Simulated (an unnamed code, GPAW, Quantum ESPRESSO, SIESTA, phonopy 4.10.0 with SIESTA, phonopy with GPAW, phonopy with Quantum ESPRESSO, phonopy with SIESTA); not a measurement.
# CdS (Greenockite): modes at Γ in several programs, part 2 of 2

Is this structure of CdS (Greenockite) stable at the zone centre, and do the programs agree?

Quantum ESPRESSO 7.5; DFT LDA, scalar-relativistic, plane waves, JTH PAW pseudopotentials (first level; the others are named where they enter).

So far, highest optical zone-centre mode (no LO-TO term) (cm⁻¹): step 5 (force constants by phonopy, Quantum ESPRESSO LDA (own cell)) 309; step 8 (from forces to phonons, GPAW LDA (own cell)) 308.

The database entry behind the starting cell differs from later determinations by our own check (about 0.35 % long), so it need not match the best structure at ambient conditions.

## 11. Forces on displaced atoms, SIESTA LDA DZP (own cell)

forces.py reads:

```python
import os
import numpy as np
from ase.io import read, write
from ase.units import Rydberg
from ase.calculators.siesta import Siesta
from ase.calculators.siesta.parameters import Species
from glob import glob

def calculator(label):
    return Siesta(label='siesta', directory=label, command='mpirun -n 4 siesta < PREFIX.fdf > PREFIX.out', xc='PW92', basis_set='DZP',
                  energy_shift=0.005 * Rydberg, mesh_cutoff=800 * Rydberg, spin='non-polarized', pseudo_path=os.path.abspath('pseudo'), symlink_pseudos=True,
                  species=[Species(symbol=e, basis_set='DZP', pseudopotential=e + '.psml') for e in ['Cd', 'S']],
                  fdf_arguments={'kgrid.MonkhorstPack': ['9 0 0 0.0', '0 9 0 0.0', '0 0 4 0.0'], 'SCF.DM.Tolerance': 1e-6, 'MaxSCFIterations': 200, 'SCF.MustConverge': True,
                                 'ElectronicTemperature': '0.01 eV', 'SCF.Mixer.Weight': 0.2, 'SCF.Mixer.History': 8, 'Diag.ParallelOverK': True,
                                 'Grid.CellSampling': ['0.5 0.5 0.0', '0.5 0.0 0.5', '0.0 0.5 0.5']})

forces = []
for name in sorted(glob('POSCAR-*')):
    atoms = read(name, format='vasp')
    atoms.calc = calculator(name.replace('POSCAR', 'disp'))
    forces.append(atoms.get_forces())
    print(name, 'energy', round(atoms.get_potential_energy(), 6), 'eV  largest force', round(float(abs(forces[-1]).max()), 5), 'eV/A', flush=True)
np.save('forces.npy', np.array(forces))
```

POSCAR reads:

```
Cd S 
 1.0000000000000000
     4.0724319112109129    0.0000000000000000    0.0000000000000000
    -2.0362159306054570    3.5268295047248213    0.0000000000000000
     0.0000000000000000    0.0000000000000000    6.6082278999999993
 Cd  S  
   2   2
Direct
  0.3333333333333334  0.6666666666666667 -0.0010777000000000
  0.6666666666666666  0.3333333333333334  0.4989223000000000
  0.3333333333333334  0.6666666666666667  0.3760674999999999
  0.6666666666666666  0.3333333333333334  0.8760674999999999
```

displace.py reads:

```python
import phonopy
from phonopy.interface.calculator import read_crystal_structure, write_supercells_with_displacements

cell, info = read_crystal_structure('POSCAR', interface_mode='vasp')
ph = phonopy.Phonopy(cell, supercell_matrix=[1, 1, 1], primitive_matrix='P')
ph.generate_displacements(distance=0.02)
write_supercells_with_displacements('vasp', ph.supercell, ph.supercells_with_displacements)
ph.save('phonopy_disp.yaml')
print(len(ph.supercells_with_displacements), 'displaced supercells of', len(ph.supercell), 'atoms')
```

On the command line:

```bash
$ python displace.py
$ python forces.py
```

Worked out from the results:

```
net force left over, by displaced cell : 1.70e-4, 1.10e-4, 2.50e-4, 2.60e-4 eV/Å
```

The largest force components lie between 0.13 and 0.15 eV/Å.

## 12. Force constants by phonopy, SIESTA LDA DZP (own cell)

phonons.py reads:

```python
import numpy as np
import phonopy

ph = phonopy.load('phonopy_disp.yaml', produce_fc=False, is_nac=False)
f = np.load('forces.npy')
ph.forces = f - f.mean(axis=1, keepdims=True)
ph.produce_force_constants()
ph.symmetrize_force_constants()
ph.run_qpoints([[0, 0, 0]])
print('THz', np.round(ph.qpoints.frequencies[0], 3))
ph.set_irreps([0, 0, 0], degeneracy_tolerance=0.05)
ph.show_irreps()
```

On the command line:

```bash
$ python phonons.py
```

Worked out from the results:

```
highest optical zone-centre mode (no LO-TO term) : 315.0 cm⁻¹
lowest optical zone-centre mode                  : 42.33 cm⁻¹
```

No LO-TO term; unit eigenvectors of the mass-weighted matrix. Modes at Γ, with each element's share of the kinetic energy:

```csv
mode,frequency (cm⁻¹),Cd %,S %
1,0.0,78,22
2,0.0,78,22
3,0.0,78,22
4,42.3,82,18
5,42.3,82,18
6,145.5,96,4
7,256.9,22,78
8,264.5,22,78
9,264.5,22,78
10,275.7,18,82
11,275.7,18,82
12,315.0,4,96
```

The highest optical mode goes from 309 cm⁻¹ in the first level to 315 cm⁻¹, in a cell 0.3 % smaller, which alone would push it that way.

## 13. Side by side: Quantum ESPRESSO LDA JTH PAW 40 (own cell) and SIESTA LDA DZP (own cell)

Modes are paired by rank here, not by symmetry.

Numbers from this step:

| Item | Value |
| --- | --- |
| root-mean-square difference | 11.67 cm⁻¹ |
| largest difference | 15.93 cm⁻¹ |

Mode numbers are those of the first run; the acoustic modes at Γ are left out. Frequencies side by side, by row:

```csv
q (reciprocal lattice),mode,Quantum ESPRESSO LDA JTH PAW 40 (own cell) (cm⁻¹),SIESTA LDA DZP (own cell) (cm⁻¹)
0 0 0,4,41.19,42.33
0 0 0,5,41.19,42.33
0 0 0,6,137.4,145.5
0 0 0,7,241.4,256.9
0 0 0,8,248.5,264.5
0 0 0,9,248.5,264.5
0 0 0,10,262.1,275.7
0 0 0,11,262.1,275.7
0 0 0,12,308.5,315
```

The largest difference on the solved modes is 15.9 cm⁻¹, 5.2 % of the first level's highest frequency, between 249 and 264 cm⁻¹ as paired by rank.

## 14. All levels side by side

Results are set side by side.

Optical modes at the zone centre, no LO-TO term. Levels:

```csv
level,volume (Å³/atom),highest (cm⁻¹),median (cm⁻¹),lowest optical (cm⁻¹),imaginary modes
Quantum ESPRESSO LDA JTH PAW 40 (own cell),23.79,308.5,248.5,41.2,0
GPAW LDA 600 (own cell),23.77,308.2,248.2,42,0
SIESTA LDA DZP (own cell),23.73,315,264.5,42.3,0
```

The highest mode spans 308.2 to 315.0 cm⁻¹ over the rows.

## 15. Outcome

| Property | Result |
| --- | --- |
| space group after relaxation | P6_3mc |
| highest and lowest optical mode, Quantum ESPRESSO LDA JTH PAW 40 (own cell) | 308 and 41 cm⁻¹ |
| highest and lowest optical mode, GPAW LDA 600 (own cell) | 308 and 42 cm⁻¹ |
| highest and lowest optical mode, SIESTA LDA DZP (own cell) | 315 and 42 cm⁻¹ |
| highest optical zone-centre mode (no LO-TO term) (first level) | 308.5 cm⁻¹ |

With Quantum ESPRESSO LDA the optical modes of CdS (Greenockite) at the zone centre run from 41 to 309 cm⁻¹, so it is stable at Γ. Without the LO-TO term the highest polar mode is the transverse one. Each in its own relaxed cell, GPAW LDA 600 misses Quantum ESPRESSO LDA JTH PAW 40 by 0.16 %, and SIESTA LDA DZP, the farthest, misses it by 3.8 % of its highest frequency (root mean square). GPAW LDA 600 (own cell) and SIESTA LDA DZP (own cell) stand 3.9 % apart by the same measure. Where modes are paired by rank, a crossing of modes can hide larger changes than these shares show. No row of the table has an imaginary mode at the zone centre; other wavevectors were not solved. No LO-TO term was added to the displaced-cell results, so polar modes near Γ lack their splitting. These are harmonic frequencies at zero temperature: anharmonic shifts and linewidths and thermal expansion are left out. The unnamed code's run uses PAW files made for PBE under another functional.

[Host names and launcher messages were left out of these logs when they were recorded.]

[Logs are printed without paths, hosts, clocks, repeated set-up lines and the standing remarks that a program may print on its own settings, such as how far it seeks lower states.]

[Hosts, paths, dates, database ids (printed as entryN), source tags and the programs' standing remarks are cut or masked in the printed files.]
